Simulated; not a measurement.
# The (100) face of CsCl-type SrCd (6-atom slab): surface electronic structure, part 4 of 5

How far below the vacuum do the levels of the (100) face of CsCl-type SrCd (6-atom slab) lie, and where along the normal do they sit?

DFT, PBEsol, plane-wave PAW, default files, scalar-relativistic (the session's first sound run).

So far, work function, upper face (eV): step 2 (relaxation, PBEsol) 3.73; step 3 (layer-resolved bands, DOS and potential, PBEsol) 3.74; step 4 (with spin–orbit coupling, PBEsol spin-orbit) 3.75.

### 5. Core levels by total-energy differences

This step: DFT, PBEsol, plane-wave PAW, default files, scalar-relativistic.

System of this step: SrCd. The cell holds 24 atoms: 12 Cd and 12 Sr. Cell: a = 8.006 Å, b = 8.006 Å, c = 23.008 Å, α = 90.0°, β = 90.0°, γ = 90.0°. It derives from SrCd. How the cell was made: stoichiometric; faces unlike. Regions: L1, 4 atoms (4 Cd); L2, 4 atoms (4 Sr); L3, 4 atoms (4 Cd); mid, 4 atoms (4 Sr); rest, 8 atoms (4 Cd and 4 Sr). Vacuum lies along c.

XPS shifts tell sites apart. Each chosen atom gets a core hole in a self-consistent pass of its own, in a cell repeated 2×2×1 to part the hole from its images.

File input.yaml:

```yaml
crystal:
  lattice:
    - [8.006, 0.0, 0.0]
    - [0.0, 8.006, 0.0]
    - [0.0, 0.0, 23.0075]
  atoms:
    - { symbol: Cd, position: [0.5, 0.5, 0.7125519514] }
    - { symbol: Cd, position: [0.5, 1.0, 0.7125519514] }
    - { symbol: Cd, position: [1.0, 0.5, 0.7125519514] }
    - { symbol: Cd, position: [1.0, 1.0, 0.7125519514] }
    - { symbol: Sr, position: [0.25, 0.25, 0.6297384911] }
    - { symbol: Sr, position: [0.25, 0.75, 0.6297384911] }
    - { symbol: Sr, position: [0.75, 0.25, 0.6297384911] }
    - { symbol: Sr, position: [0.75, 0.75, 0.6297384911] }
    - { symbol: Cd, position: [0.5, 0.5, 0.5427623392] }
    - { symbol: Cd, position: [0.5, 1.0, 0.5427623392] }
    - { symbol: Cd, position: [1.0, 0.5, 0.5427623392] }
    - { symbol: Cd, position: [1.0, 1.0, 0.5427623392] }
    - { symbol: Sr, position: [0.25, 0.25, 0.456503314] }
    - { symbol: Sr, position: [0.25, 0.75, 0.456503314] }
    - { symbol: Sr, position: [0.75, 0.25, 0.456503314] }
    - { symbol: Sr, position: [0.75, 0.75, 0.456503314] }
    - { symbol: Cd, position: [0.5, 0.5, 0.369509942] }
    - { symbol: Cd, position: [0.5, 1.0, 0.369509942] }
    - { symbol: Cd, position: [1.0, 0.5, 0.369509942] }
    - { symbol: Cd, position: [1.0, 1.0, 0.369509942] }
    - { symbol: Sr, position: [0.25, 0.25, 0.282516571] }
    - { symbol: Sr, position: [0.25, 0.75, 0.282516571] }
    - { symbol: Sr, position: [0.75, 0.25, 0.282516571] }
    - { symbol: Sr, position: [0.75, 0.75, 0.282516571] }
kpoints:
  mp_grid: { grid: [6, 6, 1] }
scf:
  occupations: { method: fermi_dirac, width: 0.05 }
  n_extra_bands: 8
hamiltonian:
  xc: pbesol
  pseudopotentials: { kind: paw }
output:
  forces: true
  write_potential: true
  volumetric_format: []
  core_levels:
    shells: { Cd: "3d", Sr: "3d" }
    counted_from: fermi_level
    add_spin: false
efield:
  axis: 3
  dipole_correction: true
```

The run is started by

```sh
dft run input.yaml --threads 4 --pin off --max-ram 8192MiB --backend cpu --events-out ev --progress --plain --runs-dir out
```

Numbers of over 12 decimals in the logs are rounded to 6 here.

What it wrote:

```text
[...]
Crystal: 24 atoms, lattice volume = 1474.690 Å³
Basis set: ecut = 420 eV, 28821 PW (Γ), exchange–correlation on 108×108×320 points (8 copies of the dense FFT grid, shifted against one another)
Bands: 188, of which v1, the nominal top of the filled ones, is band 180 counted from 1 (179 counted from 0)
Symmetry: 32 space group operations
[...]
k-points: 10 of 36
[...]
SCF iter   1: F=—  HF=-140117.158124 eV  |F-HF|=—  |Δ(HF+E_count)|=         —  Δρ=2.37e-3  dr2=6.66e-1  ethr=1.77e-3  p=-0.373 e·Å  D=-4.57e-2 V/Å  ΔV_dip=1.05 eV  dr2_dipole=8.14e-4  V_vac-E_F(+/−)=3.83/2.78 eV  ⟨swp⟩=9.3  Hψ=8757  notcnv=0
[...]
SCF iter   9: F=-140117.130095 eV  HF=-140117.130095 eV  |F-HF|=4.44e-8  |Δ(HF+E_count)|=   1.36e-8  Δρ=8.68e-7  dr2=2.85e-8  ethr=2.78e-11  p=-0.343 e·Å  D=-4.21e-2 V/Å  ΔV_dip=0.97 eV  dr2_dipole=1.95e-8  V_vac-E_F(+/−)=3.76/2.79 eV  ⟨swp⟩=13.5  Hψ=15915  notcnv=0
[...]
SCF 1 converged in 9 iterations: F = -140117.130095 eV  dr2 = 2.85e-8
[...]
── core hole 1/6: 3d of Cd 0 ──
── 3d of Cd 0: 404.353 eV over the cell without the hole, in 12 iterations ──
── core hole 2/6: 3d of Sr 4 ──
── 3d of Sr 4: 132.474 eV over the cell without the hole, in 12 iterations ──
── core hole 3/6: 3d of Cd 8 ──
── 3d of Cd 8: 404.046 eV over the cell without the hole, in 12 iterations ──
── core hole 4/6: 3d of Sr 12 ──
── 3d of Sr 12: 132.384 eV over the cell without the hole, in 13 iterations ──
── core hole 5/6: 3d of Cd 16 ──
── 3d of Cd 16: 403.982 eV over the cell without the hole, in 13 iterations ──
── core hole 6/6: 3d of Sr 20 ──
── 3d of Sr 20: 133.116 eV over the cell without the hole, in 12 iterations ──
SCF converged after 9 iterations
Free energy (F): -140117.130095 eV
[...]
Internal energy: -140116.971865 eV  (E = F + TS)
E sigma→0 (E₀):  -140117.050980 eV
Entropy (-TS):   -0.158230 eV (-6.593 meV/atom)
Fermi energy:    3.316969 eV
Dipole field:    D = -0.041997 V/Å  (p = -0.342262 e·Å, saw-weighted, corrected)
Work function:   Φ+ = 3.7578 eV   Φ− = 2.7897 eV (in doubt: plateau slope 1.6e-2 eV/Å)
[...]
--- Forces (eV/Å), atoms counted from 1 ---
  atom   1  Cd    -0.00000000     0.00000000     0.00487641
  atom   2  Cd    -0.00000000     0.00000000     0.00487641
  atom   3  Cd    -0.00000000     0.00000000     0.00487641
  atom   4  Cd    -0.00000000     0.00000000     0.00487641
  atom   5  Sr     0.00000000    -0.00000000    -0.00528017
  atom   6  Sr     0.00000000    -0.00000000    -0.00528017
  atom   7  Sr     0.00000000     0.00000000    -0.00528017
  atom   8  Sr     0.00000000    -0.00000000    -0.00528017
  atom   9  Cd    -0.00000000     0.00000000    -0.02854372
  atom  10  Cd    -0.00000000     0.00000000    -0.02854372
  atom  11  Cd    -0.00000000     0.00000000    -0.02854372
  atom  12  Cd    -0.00000000     0.00000000    -0.02854372
  atom  13  Sr    -0.00000000     0.00000000    -0.02458399
  atom  14  Sr    -0.00000000     0.00000000    -0.02458399
  atom  15  Sr    -0.00000000    -0.00000000    -0.02458399
  atom  16  Sr    -0.00000000    -0.00000000    -0.02458399
  atom  17  Cd     0.00000000    -0.00000000    -0.14772429
  atom  18  Cd     0.00000000     0.00000000    -0.14772429
  atom  19  Cd     0.00000000    -0.00000000    -0.14772429
  atom  20  Cd     0.00000000     0.00000000    -0.14772429
  atom  21  Sr    -0.00000000     0.00000000     0.20136993
  atom  22  Sr    -0.00000000     0.00000000     0.20136993
  atom  23  Sr    -0.00000000     0.00000000     0.20136993
  atom  24  Sr    -0.00000000     0.00000000     0.20136993
  max |Σ_I F_I| component: 4.57e-4 eV/Å
--- Band table (eV; the first three rows and the last of 10) ---
  k-point 0: bands = [... 176 lower, 2.9403, 2.9403, 2.9697, 2.9697, 3.3897, 3.5140, 3.5140, 3.6044, ... 4 higher]
  k-point 1: bands = [... 176 lower, 2.8153, 2.8933, 2.9690, 3.0541, 3.4010, 3.4254, 3.4327, 3.4649, ... 4 higher]
  k-point 2: bands = [... 176 lower, 2.7913, 2.9930, 3.0233, 3.1839, 3.3316, 3.3511, 3.5588, 3.7245, ... 4 higher]
  k-point 9: bands = [... 176 lower, 3.6045, 3.6045, 3.6045, 3.6045, 3.6976, 3.6976, 3.6976, 3.6976, ... 4 higher]
--- Core levels from the Fermi level (as output.core_levels.counted_from types it; a hole's nearest image at 8.0 Å) ---
  the holes have no spin, as output.core_levels.add_spin types it
  atom         alike  shell      binding/eV   shift/eV difference/eV images/eV   SCF
  Cd 0             4     3d         404.353     +0.000       404.353         –    12
  Sr 4             4     3d         132.474     +0.000       132.474         –    12
  Cd 8             4     3d         404.046     -0.307       404.046         –    12
  Sr 12            4     3d         132.384     -0.091       132.384         –    13
  Cd 16            4     3d         403.982     -0.370       403.982         –    13
  Sr 20            4     3d         133.116     +0.641       133.116         –    12
  the dataset of Cd with a 3d hole: scattering error 0.004 eV; free atom: scalar-relativistic, large and small components
  the two lines of Cd's 3d: 3d3/2 +4.046 eV and 3d5/2 -2.697 eV off its levels, 2 : 3 in strength
  the dataset of Sr with a 3d hole: scattering error 0.006 eV (0.010 eV in the local channel); free atom: scalar-relativistic, large and small components
  the two lines of Sr's 3d: 3d3/2 +1.044 eV and 3d5/2 -0.696 eV off its levels, 2 : 3 in strength
```

Run time: 14 min. Hardware: 4 threads of Arm Neoverse V2, shared host; peak memory 6 GiB.

This step gave:

| Quantity | Value |
| --- | --- |
| free energy | -140117.1301 eV |
| energy at zero smearing | -140117.0510 eV |
| smearing term TS | 0.1582 eV |
| Fermi energy | 3.317 eV |
| symmetry operations | 32 |
| work function, upper face | 3.759 eV |
| work function, lower face | 2.788 eV |

Levels are total-energy differences with one electron taken from the core. The electron goes to the Fermi level, so the difference is a binding energy from E_F. The hole's nearest image is 8.0 Å away, and the holes carry no spin, so absolute levels are rough.

```csv
atom,region,shell,level (eV),shift (eV),"potential at nucleus, shift (V)",j lines (eV),doubts
Cd1,layer 1,3d,404.35,+0.37,+0.23,408.40 / 401.66,-
Sr5,layer 2,3d,132.47,-0.64,-0.68,133.52 / 131.78,-
Cd9,layer 3,3d,404.05,+0.06,+0.05,408.09 / 401.35,-
Sr13,middle,3d,132.38,-0.73,-0.84,133.43 / 131.69,-
Cd17,other layers,3d,403.98,+0.00,+0.00,408.03 / 401.29,-
Sr21,other layers,3d,133.12,+0.00,+0.00,134.16 / 132.42,-
```

Levels of p, d and f shells are means over their two j lines, weighted by degeneracy; the splitting comes from the atom's own solve. Shifts count from the last listed atom of each element. A higher potential at the nucleus binds core electrons more tightly, so that column is a rough initial-state shift.

The intensity has structure finer than the step of the table below, so its rows give means over 0.5 eV, whole bins alone (the curve runs from 400 to 410 eV). Peaks (eV: height): 401.31: 100, 408.08: 66.7.

The Cd 3d lines of the listed atoms alone (other atoms of the cell aren't counted), as Gaussians 0.3 eV wide, no depth weighting. The intensity by Cd 3d level; means over each step:

| Cd 3d level (eV) | intensity (%) |
| --- | --- |
| 400.5 | 6.3e-4 |
| 401.0 | 20.2 |
| 401.5 | 69.9 |
| 402.0 | 7.68 |
| 402.5 | 0 |
| 403.0 | 0 |
| 403.5 | 0 |
| 404.0 | 0 |
| 404.5 | 0 |
| 405.0 | 0 |
| 405.5 | 0 |
| 406.0 | 0 |
| 406.5 | 0 |
| 407.0 | 0 |
| 407.5 | 0.445 |
| 408.0 | 42.4 |
| 408.5 | 22.3 |
| 409.0 | 0.0722 |
| 409.5 | 0 |

The Sr 3d lines of the listed atoms alone (other atoms of the cell aren't counted), as Gaussians 0.3 eV wide, no depth weighting. Intensity against Sr 3d level; read off at these points:

| Sr 3d level (eV) | intensity (%) |
| --- | --- |
| 131.00 | 0 |
| 131.20 | 0.0391 |
| 131.40 | 4.88 |
| 131.60 | 62.5 |
| 131.72 | 99.8 |
| 131.80 | 88.5 |
| 132.00 | 14.6 |
| 132.20 | 12.4 |
| 132.40 | 52.6 |
| 132.60 | 19.6 |
| 132.80 | 0.620 |
| 133.00 | 0.140 |
| 133.20 | 8.83 |
| 133.40 | 57.7 |
| 133.48 | 66.7 |
| 133.60 | 43.4 |
| 133.80 | 4.33 |
| 134.00 | 16.3 |
| 134.15 | 35.5 |
| 134.20 | 33.8 |
| 134.40 | 6.05 |
| 134.60 | 0.0952 |
| 134.80 | 1.3e-4 |

### 6. Before relaxation

System of this step: SrCd. The cell holds 6 atoms: 3 Cd and 3 Sr. Its edges and angles: a = 4.003 Å, b = 4.003 Å, c = 23.008 Å, α = 90.0°, β = 90.0°, γ = 90.0°. It derives from SrCd. How the cell was made: stoichiometric; faces unlike. Regions: L1, 1 atom (1 Cd); L2, 1 atom (1 Sr); L3, 1 atom (1 Cd); mid, 1 atom (1 Sr); rest, 2 atoms (1 Cd and 1 Sr). Vacuum lies along c.

The unrelaxed cell shows how much of the result comes from relaxation.

File input.yaml:

```yaml
crystal:
  lattice:
    - [4.003, 0.0, 0.0]
    - [0.0, 4.003, 0.0]
    - [0.0, 0.0, 23.0075]
  atoms:
    - { symbol: Cd, position: [1.0, 1.0, 0.717483429] }
    - { symbol: Sr, position: [0.5, 0.5, 0.630490058] }
    - { symbol: Cd, position: [1.0, 1.0, 0.543496686] }
    - { symbol: Sr, position: [0.5, 0.5, 0.456503314] }
    - { symbol: Cd, position: [1.0, 1.0, 0.369509942] }
    - { symbol: Sr, position: [0.5, 0.5, 0.282516571] }
kpoints:
  mp_grid: { grid: [10, 10, 1] }
scf:
  occupations: { method: fermi_dirac, width: 0.05 }
  n_extra_bands: 13
hamiltonian:
  xc: pbesol
  pseudopotentials: { kind: paw }
output:
  forces: true
  write_potential: true
  volumetric_format: []
  efg: { contact_densities: true }
  dos:
    projected: true
    de: 0.05
    e_range: [-30, 12]
    method: { smearing: { sigma: 0.15, scheme: gaussian } }
  eigenstates:
    kpoints:
      - [0.5, 0.5, 0.0]
      - [0.475, 0.475, 0.0]
      - [0.45, 0.45, 0.0]
      - [0.425, 0.425, 0.0]
      - [0.4, 0.4, 0.0]
      - [0.375, 0.375, 0.0]
      # [... 40 more points ...]
      - [0.5, 0.42857143, 0.0]
      - [0.5, 0.46428571, 0.0]
    e_range: [-8.0, 4.0]
    unfold:
      supercell_matrix: [[1, 0, 0], [0, 1, 0], [0, 0, 1]]
      layers:
        axis: 3
        edges: [0.10866, 0.413007, 0.413107, 0.586893, 0.586993, 0.89134]
efield:
  axis: 3
  dipole_correction: true
```

What it wrote:

```text
[...]
Crystal: 6 atoms, lattice volume = 368.672 Å³
Basis set: ecut = 420 eV, 7181 PW (Γ), exchange–correlation on 54×54×320 points (8 copies of the dense FFT grid, shifted against one another)
Bands: 58, of which v1, the nominal top of the filled ones, is band 45 counted from 1 (44 counted from 0)
Symmetry: 8 space group operations
[...]
k-points: 21 of 100
[...]
SCF iter   1: F=—  HF=-35029.284274 eV  |F-HF|=—  |Δ(HF+E_count)|=         —  Δρ=2.19e-3  dr2=9.91e-2  ethr=1.77e-3  p=-0.091 e·Å  D=-4.47e-2 V/Å  ΔV_dip=1.03 eV  dr2_dipole=9.55e-5  V_vac-E_F(+/−)=3.81/2.78 eV  ⟨swp⟩=11.0  Hψ=6170  notcnv=0  defer=22
[...]
SCF iter   9: F=-35029.282146 eV  HF=-35029.282146 eV  |F-HF|=8.64e-8  |Δ(HF+E_count)|=   2.10e-8  Δρ=2.79e-6  dr2=5.77e-8  ethr=1.11e-10  p=-0.082 e·Å  D=-4.03e-2 V/Å  ΔV_dip=0.93 eV  dr2_dipole=3.87e-8  V_vac-E_F(+/−)=3.70/2.77 eV  ⟨swp⟩=19.8  Hψ=9848  notcnv=0
[...]
SCF 1 converged in 9 iterations: F = -35029.282146 eV  dr2 = 5.77e-8
[...]
SCF converged after 9 iterations
Free energy (F): -35029.282146 eV
[...]
Internal energy: -35029.243286 eV  (E = F + TS)
E sigma→0 (E₀):  -35029.262716 eV
Entropy (-TS):   -0.038860 eV (-6.477 meV/atom)
Fermi energy:    3.339714 eV
Dipole field:    D = -0.040114 V/Å  (p = -0.081729 e·Å, saw-weighted, corrected)
Work function:   Φ+ = 3.6996 eV   Φ− = 2.7737 eV (in doubt: plateau slope 2.1e-2 eV/Å)
[...]
--- Forces (eV/Å), atoms counted from 1 ---
  atom   1  Cd    -0.00000000     0.00000000    -0.08884072
  atom   2  Sr     0.00000000     0.00000000     0.04669057
  atom   3  Cd     0.00000000     0.00000000    -0.04882848
  atom   4  Sr    -0.00000000     0.00000000     0.02483378
  atom   5  Cd    -0.00000000     0.00000000    -0.12991338
  atom   6  Sr     0.00000000     0.00000000     0.19618466
  max |Σ_I F_I| component: 1.26e-4 eV/Å
[...]
atom   1  Cd V_zz =    +4.078253   η = 0.0000   by run symmetry: allowed
            electrostatic potential = -7698.600507 V   contact ρ = 1034472.843263 e/Å³
  atom   2  Sr V_zz =    -0.954099   η = 0.0000   by run symmetry: allowed
            electrostatic potential = -5502.333622 V   contact ρ = 400396.820946 e/Å³
  atom   3  Cd V_zz =    +0.253980   η = 0.0000   by run symmetry: allowed
            electrostatic potential = -7698.779276 V   contact ρ = 1034455.903600 e/Å³
  atom   4  Sr V_zz =    +0.814457   η = 0.0000   by run symmetry: allowed
            electrostatic potential = -5502.554525 V   contact ρ = 400395.779061 e/Å³
  atom   5  Cd V_zz =    -1.469397   η = 0.0000   by run symmetry: allowed
            electrostatic potential = -7698.820065 V   contact ρ = 1034456.884125 e/Å³
  atom   6  Sr V_zz =    +3.878354   η = 0.0000   by run symmetry: allowed
            electrostatic potential = -5501.723376 V   contact ρ = 400401.204318 e/Å³
--- Band table (eV; the first three rows and the last of 21) ---
  k-point 0: bands = [... 41 lower, -0.6758, 1.2083, 2.5052, 3.6686, 4.3709, 4.4657, 4.6344, 4.9319, ... 9 higher]
  k-point 1: bands = [... 41 lower, -0.6082, 1.3278, 2.5830, 3.7269, 4.3891, 4.4431, 4.5652, 4.9208, ... 9 higher]
  k-point 2: bands = [... 41 lower, -0.4181, 1.6729, 2.7866, 3.7635, 3.9500, 4.1728, 4.5646, 4.7244, ... 9 higher]
  k-point 20: bands = [... 41 lower, 1.9325, 2.6507, 2.6507, 2.9978, 2.9978, 3.3608, 3.6416, 3.6416, ... 9 higher]
```

Wall time 41 s (4 threads); peak memory 1.3 GiB; 2.7 min of CPU time.

This step gave:

```yaml
free_energy: -35029.2821 eV
energy_at_zero_smearing: -35029.2627 eV
smearing_term_ts: 0.03886 eV
fermi_energy: 3.340 eV
symmetry_operations: 8
dos_at_the_fermi_level: 4.533 states/eV/cell
work_function_upper_face: 3.702 eV
work_function_lower_face: 2.771 eV
```

A(k,E), total over k along the path and E. Zero: Fermi level.

Values in eV⁻¹, 12 rows by 16 columns, each cell a mean:
```
0.7 2.6 4.0 4.3 4.0 4.0 3.5 4.0 4.7 3.5 1.8 1.6 1.8 3.1 2.4 0.7
3.8 3.2 3.5 3.4 3.8 3.8 3.5 3.4 2.7 3.3 4.5 4.8 4.8 4.3 3.7 3.8
1.3 2.1 2.3 3.3 4.2 3.5 3.4 3.5 3.4 2.6 2.5 2.8 2.5 2.1 1.7 1.3
3.6 3.2 4.0 3.7 1.2 1.1 1.1 1.1 1.7 2.1 2.0 1.8 2.1 2.7 3.2 3.6
3.5 3.0 1.6 1.1 0.9 1.0 1.0 1.0 1.1 2.2 1.6 1.0 1.1 1.7 2.9 3.5
1.1 0.8 0.1 0.2 0.9 1.0 0.7 0.9 1.0 0.6 1.4 1.4 1.6 1.1 0.9 1.1
1.8 1.6 1.2 0.3 0.1 0.2 0.4 0.3 0.1 0.1 0.6 1.5 1.3 1.8 1.7 1.8
0.3 0.9 1.8 1.5 1.0 0.9 0.6 0.7 1.0 1.4 2.3 2.2 1.9 1.3 0.8 0.3
0.0 0.0 0.2 1.3 1.4 1.1 0.9 1.0 1.2 1.6 0.4 0.1 0.1 0.1 0.0 0.0
0.0 0.0 0.0 0.1 0.7 1.2 1.6 1.3 0.9 0.2 0.0 0.0 0.0 0.0 0.0 0.0
0.0 0.0 0.0 0.0 0.0 0.1 0.1 0.1 0.0 0.0 0.0 0.0 0.0 0.0 0.0 0.0
0.0 0.0 0.0 0.0 0.0 0.0 0.0 0.0 0.0 0.0 0.0 0.0 0.0 0.0 0.0 0.0
```
Columns: k along the path (Å⁻¹) from 0 to 2.68; rows upwards: E (eV) from -7.7 to 3.39.

Peaks of A(k,E) at the labelled points: for each region the eleven nearest the zero at most, each over 6 % of that point's highest, and the highest may be left out; weight and spread sum the levels within three half widths or 0.3 eV, so near peaks share levels. Peaks of the spectral function, the first 40 of 125 rows:

| point | weight on | E (eV) | A (1/eV) | weight near the peak | rms spread of levels (eV) |
| --- | --- | --- | --- | --- | --- |
| M | total | -2.98 | 4.055 | 1 | 0 |
| M | total | -2.44 | 4.122 | 1 | 0 |
| M | total | -1.4 | 4.17 | 1 | 0 |
| M | total | -0.68 | 8.468 | 2 | 0 |
| M | total | -0.34 | 8.722 | 2 | 0 |
| M | total | 0.02 | 5.106 | 3 | 0.132 |
| M | total | 0.3 | 8.506 | 3 | 0.132 |
| M | total | 1.36 | 4.327 | 1 | 0 |
| M | total | 1.76 | 4.497 | 1 | 0 |
| M | total | 2.26 | 11.61 | 3 | 0.016 |
| M | top | -2.98 | 1.337 | 0.329 | 0 |
| M | top | -2.44 | 1.625 | 0.397 | 0 |
| M | top | -1.4 | 1.273 | 0.309 | 0 |
| M | top | -0.68 | 0.901 | 0.188 | 0 |
| M | top | -0.34 | 1.549 | 0.331 | 0 |
| M | top | 0.02 | 2.13 | 2.189 | 0.106 |
| M | top | 0.3 | 7.353 | 2.189 | 0.106 |
| M | top | 1.36 | 0.479 | 0.088 | 0 |
| M | top | 1.76 | 1.678 | 0.403 | 0 |
| M | top | 2.3 | 1.235 | 0.297 | 0.002 |
| M | middle | -2.98 | 2.026 | 0.509 | 0 |
| M | middle | -2.44 | 0.659 | 0.149 | 0 |
| M | middle | -1.4 | 1.437 | 0.343 | 0 |
| M | middle | -0.68 | 3.853 | 0.923 | 0 |
| M | middle | -0.34 | 3.7 | 0.862 | 0 |
| M | middle | 0.02 | 1.508 | 0.487 | 0.135 |
| M | middle | 0.3 | 0.896 | 0.487 | 0.135 |
| M | middle | 1.36 | 1.665 | 0.401 | 0 |
| M | middle | 1.76 | 1.006 | 0.225 | 0 |
| M | middle | 2.28 | 1.306 | 0.323 | 0.012 |
| M | bottom | -2.98 | 0.69 | 0.162 | 0 |
| M | bottom | -2.44 | 1.837 | 0.453 | 0 |
| M | bottom | -1.4 | 1.459 | 0.348 | 0 |
| M | bottom | -0.68 | 3.709 | 0.888 | 0 |
| M | bottom | -0.34 | 3.468 | 0.806 | 0 |
| M | bottom | 0.02 | 1.465 | 0.323 | 0.054 |
| M | bottom | 1.36 | 2.18 | 0.51 | 0 |
| M | bottom | 1.76 | 1.811 | 0.372 | 0 |
| M | bottom | 2.26 | 9.289 | 2.373 | 0.013 |
| Γ | total | -5.62 | 4.01 | 1 | 0 |

Maxima picked by a test of local sharpness, so broad peaks and shoulders can be missing; peaks within 0.45 eV of a curve's cut are left out. Valence peaks, by row:

```csv
photon energy (eV),binding energy (eV),height (% of the maximum within 13 eV),main shell,its share (%)
21.2,8.55,100,Cd 4d,99.89
21.2,0.35,7.999,Sr 4d*,90.96
150,17.85,46.55,Sr 4p,99.73
150,8.6,100,Cd 4d,99.91
900,17.85,21.08,Sr 4p,99.59
900,8.55,100,Cd 4d,99.97
1487,17.85,28.11,Sr 4p,99.66
1487,8.55,100,Cd 4d,99.96
5950,17.85,71.88,Sr 4p,99.7
5950,8.55,100,Cd 4d,99.86
5950,3.4,6.022,Cd 5s,92.19
```

The planar mean, electrostatic potential oscillates, so the rows of the table below give means over windows of 2.01 Å about each position, cut where the curve ends. Its maxima inside the range that stand out by 2 % of the span (Å: eV): 7.6: -1.54, 9.5: -1.40, 11.5: -1.43, 13.5: -1.45, 15.5: -1.81, 21.9: 3.70. Its minima: 6.5: -14.1, 8.5: -3.85, 10.5: -13.7, 12.5: -3.84, 14.5: -13.9, 16.4: -3.90.

From the Fermi level. Planar mean, electrostatic potential against z; means over each step:

| z (Å) | planar mean, electrostatic potential (eV) |
| --- | --- |
| 1.00 | 2.91 |
| 3.01 | 2.68 |
| 5.02 | -0.0355 |
| 7.03 | -7.00 |
| 9.04 | -3.13 |
| 11.05 | -6.70 |
| 13.06 | -3.19 |
| 15.07 | -6.98 |
| 17.08 | -0.810 |
| 19.09 | 3.60 |
| 21.10 | 3.69 |

Spectra as before, but with a recipe of its own (widths, and in some runs the light), which changes peak heights and what is resolved: Gaussian 0.45 eV, Lorentzian 0.2 eV plus 0 times the binding energy, unpolarised light, analyser at 54.7°, emission 0° from the normal, Fermi edge at 300 K; some photon energies differ too.

Levels are drawn here with a half width of 0.08 eV, so heights of A(k,E) don't compare between steps with other widths.

Side by side:

```csv
quantity,this run,base run,difference
"work function, upper face (eV)",3.7017,3.7394,-0.0377
"work function, lower face (eV)",2.7708,2.7817,-0.0109
DOS at the Fermi level (states/eV/cell),4.5331,4.4345,0.0986
```

The two runs differ clearly in the work function, upper face: 3.70 eV against 3.74 eV.

(Continued in part 5 of 5.)

[Logs are printed without paths, hosts, clocks, repeated set-up lines and the standing remarks that a program may print on its own settings, such as how far it seeks lower states.]

[Hosts, paths, dates, database ids (printed as entryN), source tags and the programs' standing remarks are cut or masked in the printed files.]

[Maps of the electrostatic potential energy from the program leave out the sawtooth potential of an applied field or a dipole correction, so their vacuum need not be flat; work functions include it.]
